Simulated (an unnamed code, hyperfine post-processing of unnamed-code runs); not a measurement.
**Fermi-contact shifts in ZrVF6**

Wanted: contact shifts and dipolar anisotropies of 19F and 91Zr in paramagnetic ZrVF6 at 298 K.

Method: DFT, PBEsol+U, plane-wave PAW, default files (PAW set soft_2), collinear spin, scalar-relativistic, in the unnamed code.

Report form: the programs' logs are mostly left out.

**1. The structure**

The structure is cubic, space group Fm-3m (No. 225). Conventional cell: a = 8.121 Å, b = 8.121 Å, c = 8.121 Å, α = 90.00°, β = 90.00°, γ = 90.00°. Zr has 6 F at 2.00 Å nearest. Nearest to V lie 6 F at 2.06 Å. Nearest to F lie 1 Zr at 2.00 Å and 1 V at 2.06 Å. Farther neighbours and most contacts between anions are not listed.

The cell is an entry of the Crystallography Open Database; it need not be the form that is stable at ambient conditions. The run's cell holds 16 atoms, a multiple of the primitive cell, so that one ion can be reversed against another. The atoms were relaxed beforehand at this level of theory at fixed cell, with all moments parallel.

**2. All moments parallel**

With all V moments parallel, the spin density at each nucleus is that of the fully magnetised paramagnet. A Hubbard U holds the open shell closer to the ion than the plain functional does, which changes how much spin reaches the ligands.

input.yaml

```yaml
crystal:
  lattice:
    - [0.0, 8.121, 8.121]
    - [4.0605, 0.0, 4.0605]
    - [4.0605, 4.0605, 0.0]
  atoms:
    - { symbol: Zr, position: [0.0, 0.0, 0.0] }
    - { symbol: Zr, position: [0.5, 0.0, 0.0] }
    - { symbol: V, position: [0.25, 0.5, 0.5], spin: 3.0 }
    - { symbol: V, position: [0.75, 0.5, 0.5], spin: 3.0 }
    - { symbol: F, position: [0.3767449466, 0.7534901626, 0.2465099722] }
    - { symbol: F, position: [0.8767449466, 0.7534901626, 0.2465099722] }
    - { symbol: F, position: [0.1232550534, 0.2465098374, 0.7534900278] }
    - { symbol: F, position: [0.6232550534, 0.2465098374, 0.7534900278] }
    - { symbol: F, position: [0.3767449466, 0.2465099722, 0.2465099722] }
    - { symbol: F, position: [0.8767449466, 0.2465099722, 0.2465099722] }
    - { symbol: F, position: [0.3767449466, 0.2465099722, 0.7534901626] }
    - { symbol: F, position: [0.8767449466, 0.2465099722, 0.7534901626] }
    - { symbol: F, position: [0.1232550534, 0.7534900278, 0.7534900278] }
    - { symbol: F, position: [0.6232550534, 0.7534900278, 0.7534900278] }
    - { symbol: F, position: [0.1232550534, 0.7534900278, 0.2465098374] }
    - { symbol: F, position: [0.6232550534, 0.7534900278, 0.2465098374] }
magnetization:
  spin_polarized: true
kpoints:
  mp_grid: { grid: [5, 5, 5] }
scf:
  lower_state_search: "off"
  occupations: { method: fermi_dirac, width: 0.02 }
hamiltonian:
  xc: pbesol
  hubbard: [{ species: V, l: d, u_eff: 3.25 }]
output:
  efg:
    contact_densities: true
    quadrupole_moments_barn: { Zr: -0.176, V: -0.052 }
  forces: false
  write_density: true
  write_potential: true
  elf: true
  volumetric_format: npy
```

The run is started by

```sh
$ dft run input.yaml --threads 4 --pin off --max-ram 8192MiB --backend cpu --events-out ev --progress --plain --runs-dir out
```

Elapsed: 39 s, on 4 threads of Arm Neoverse N1, shared host; peak memory 1.4 GiB; 2.4 min of CPU time.

The cell holds 6.00 μB on 2 V, so S = 1.50. The contact field is B = (2μ₀/3) μB ρ_s, 7.769 T for 1 e/Å³, and A_iso = γB/(2πS) sums over all ions. The valence part leaves out the polarisation of the shells that the files keep in the core (H has none; for Li and Na most or all inner electrons count as valence):

| site | atom | atoms in cell | links to V | field (T) | valence part (T) | A_iso (MHz) |
| --- | --- | --- | --- | --- | --- | --- |
| F | 5 | 12 | bonded to 1 V at 2.06 Å | -0.795 | -0.811 | -21.3 |
| Zr | 1 | 2 | 6 V through links of 180° (6) | -3.13 | -2.75 | 8.29 |

Spin density in the ac plane at fractional y = 0.247, with atoms of F within 0.2 Å of it.

Ten even steps from '0' (-2.33 × 1e-2 e/Å³) to '9' (9.32 × 1e-2 e/Å³), each cell a mean:
```
22222222222222222222222222222222
22222222222222222222222222222222
22222122221322222222212222132222
22221023321022222222102332102222
22231024542003222223102454200322
22222124785211222222212478521122
22221223798422222222122379842222
22222223577532222222222357753222
22122222334432222212222233443222
22212222222222222221222222222222
22212222221001222221222222100122
22221222212112222222122221211222
21112112222322222111211222232222
22212221222222222221222122222222
22212222222222222221222222222222
22222222222222222222222222222222
```
Columns run along a (11.5 Å), rows up along c (5.7 Å). Atoms in or near the plane, at fractional coordinates: F at (0.12, 0.75), F at (0.62, 0.75), F at (0.38, 0.25), F at (0.88, 0.25), F at (0.38, 0.75), F at (0.88, 0.75).

**3. Spin flips**

Above the ordering point the moments are not free: their couplings set the Weiss constant, which scales every shift. Reversing one ion measures these couplings, and shows at once how much of each shift that ion sends.

input.yaml, as its differences from that of step 2:

```diff
@@ -8,4 +8,4 @@
     - { symbol: Zr, position: [0.5, 0.0, 0.0] }
-    - { symbol: V, position: [0.25, 0.5, 0.5], spin: 3.0 }
-    - { symbol: V, position: [0.75, 0.5, 0.5], spin: 3.0 }
+    - { symbol: V, position: [0.25, 0.5, 0.5], spin: -2.2 }
+    - { symbol: V, position: [0.75, 0.5, 0.5], spin: 2.2 }
     - { symbol: F, position: [0.3767449466, 0.7534901626, 0.2465099722] }
@@ -37,5 +37 @@
   forces: false
-  write_density: true
-  write_potential: true
-  elf: true
-  volumetric_format: npy
```

The job ended after 24 s (4 threads; peak memory 1.4 GiB).

The parallel state has -23649.8635 eV at zero smearing. Each flip reverses one ion with all its periodic images. It gives an energy and, by half the change of the contact field, the share of that set of ions in each shift at 298 K (ppm; atoms of one site can get unlike shares):

| atom reversed | energy (eV) | change (meV) | F | Zr |
| --- | --- | --- | --- | --- |
| V3 | -23649.8705 | -7.0 | -2920 / -65 | -5870 |

In mean-field theory Θ = ΔE (S + 1) / (6 S k_B): Θ = -23 K. Couplings between an ion and its own images are missing, and in this cell images lie no farther than 1.2 times the shortest distance between magnetic ions, so couplings that may matter are lost and this Θ is not relied on. Θ = 0 is used for the shifts.

**4. Other levels of theory**

Spin transfer to the ligands hangs on how far the functional delocalises the open shell, so other levels show how much the fields depend on it.

Contact fields (T) with all moments parallel; times on 4 threads of Arm Neoverse N1, shared host.

| level | moment (μB) | time | F | Zr |
| --- | --- | --- | --- | --- |
| PBEsol +U V 3.25 eV | 6.00 | 39 s | -0.795 | -3.13 |
| PBEsol +U V 2 eV | 6.00 | 44 s | -0.796 | -3.59 |
| LDA +U V 2 eV | 6.00 | 43 s | -1.04 | -3.49 |

**5. Shifts at temperature**

The shift is δ = B · g μB (S + 1) / (3 k_B (T − Θ)) with g = 2; at 298 K and Θ = 0 K one tesla gives 3757 ppm. The anisotropy is a sum over point dipoles on the V ions, scaled alike; on atoms bound to V, spin in their own p shell adds an anisotropy that this leaves out.

| site | nucleus | δ_iso (ppm) | with the calculated Θ | reduced anisotropy (ppm) | asymmetry |
| --- | --- | --- | --- | --- | --- |
| F | 19F | -2990 | -2780 | 2240 | 0.00 |
| Zr | 91Zr | -11700 | -10900 | 0.0 | 0.00 |

The reduced anisotropy is δ_zz − δ_iso, with zz the principal value farthest from δ_iso. The Weiss constant adds its own doubt: exchange couplings from semilocal functionals with a U can miss even their sign, and a Θ lower by 100 K would lower every shift by 25 %.

19F MAS at 9.4 T (376.7 MHz), 20 kHz, 298 K; contact and dipolar shift alone, no orbital or quadrupolar part; the isotropic lines and the strongest sidebands, 30 of 70 lines. NMR lines, with heights relative to the strongest:

| position (ppm) | label | intensity |
| --- | --- | --- |
| -4156.4 | F -22 | 26 |
| -4103.3 | F -21 | 59 |
| -4050.2 | F -20 | 96 |
| -3997.1 | F -19 | 100 |
| -3944.0 | F -18 | 84 |
| -3890.9 | F -17 | 73 |
| -3837.8 | F -16 | 47 |
| -3784.8 | F -15 | 31 |
| -3731.7 | F -14 | 24 |
| -3678.6 | F -13 | 24 |
| -3625.5 | F -12 | 37 |
| -3572.4 | F -11 | 40 |
| -3519.3 | F -10 | 39 |
| -3466.2 | F -9 | 26 |
| -3413.1 | F -8 | 21 |
| -3360.1 | F -7 | 23 |
| -3307.0 | F -6 | 30 |
| -3253.9 | F -5 | 31 |
| -3200.8 | F -4 | 22 |
| -3147.7 | F -3 | 20 |
| -3094.6 | F -2 | 21 |
| -3041.5 | F -1 | 29 |
| -2988.4 | F centre | 22 |
| -2882.3 | F +2 | 22 |
| -2829.2 | F +3 | 23 |
| -2776.1 | F +4 | 20 |
| -2669.9 | F +6 | 21 |
| -2616.8 | F +7 | 22 |
| -2457.5 | F +10 | 22 |
| -2298.3 | F +13 | 20 |

**6. A run that failed**

One trial run was spoilt on purpose (no occupation method).

input.yaml, as its differences from that of step 3:

```diff
@@ -8,4 +8,4 @@
     - { symbol: Zr, position: [0.5, 0.0, 0.0] }
-    - { symbol: V, position: [0.25, 0.5, 0.5], spin: -2.2 }
-    - { symbol: V, position: [0.75, 0.5, 0.5], spin: 2.2 }
+    - { symbol: V, position: [0.25, 0.5, 0.5], spin: 3.0 }
+    - { symbol: V, position: [0.75, 0.5, 0.5], spin: 3.0 }
     - { symbol: F, position: [0.3767449466, 0.7534901626, 0.2465099722] }
@@ -28,3 +28,3 @@
   lower_state_search: "off"
-  occupations: { method: fermi_dirac, width: 0.02 }
+  max_iter: 75
 hamiltonian:
@@ -36,2 +36,2 @@
     quadrupole_moments_barn: { Zr: -0.176, V: -0.052 }
-  forces: false
+  forces: true
```

Elapsed: 0.03 s, on 4 threads; peak memory 0.023 GiB.

The program refused it. It gives no fields.

**7. Summary of results**

```json
{"spin of V": "1.50", "Weiss constant, mean field (rough, not used)": "-23 K", "19F contact shift at 298 K, Θ = 0 K": "-2990 ppm", "91Zr contact shift at 298 K, Θ = 0 K": "-11700 ppm"}
```

**Reading.** At 298 K the V moments shift 19F on F by -2990 ppm and 91Zr on Zr by -11700 ppm, scaled with a pure Curie law. No measured Weiss constant is at hand, and the one from single flips is too rough to scale with, so the shifts are given for a pure Curie law; each 30 K of Θ would move them by about 10 %. The flip reverses only 6 of the 12 nearest couplings; if all are alike and farther ones are small, Θ would be near -45 K, and at 298 K every shift would be 0.87 times the value at Θ = 0. The calculated Θ of -23 K would multiply them by 0.93. Over the levels shown that keep the moment, the field at F runs from -1.04 T (LDA +U V 2 eV) to -0.795 T (PBEsol +U V 3.25 eV). 1 further run of this session (trial settings, or flips that did not finish) is not shown. All this holds only well above the ordering temperature and the strongest exchange, neither of which is computed. The orbital (chemical) shift and the pseudocontact shift from g anisotropy are not included. For anions bound to the magnetic ion the point-dipole anisotropy lacks the spin in their own p orbitals, and their lines are broad and relax fast. The dipole sum is for a spherical crystallite; bulk susceptibility, which broadens real lines, and quadrupolar couplings are left out.

[Logs are printed without paths, hosts, clocks, repeated set-up lines and the standing remarks that a program may print on its own settings, such as how far it seeks lower states.]

[Hosts, paths, dates, database ids (printed as entryN), source tags and the programs' standing remarks are cut or masked in the printed files.]
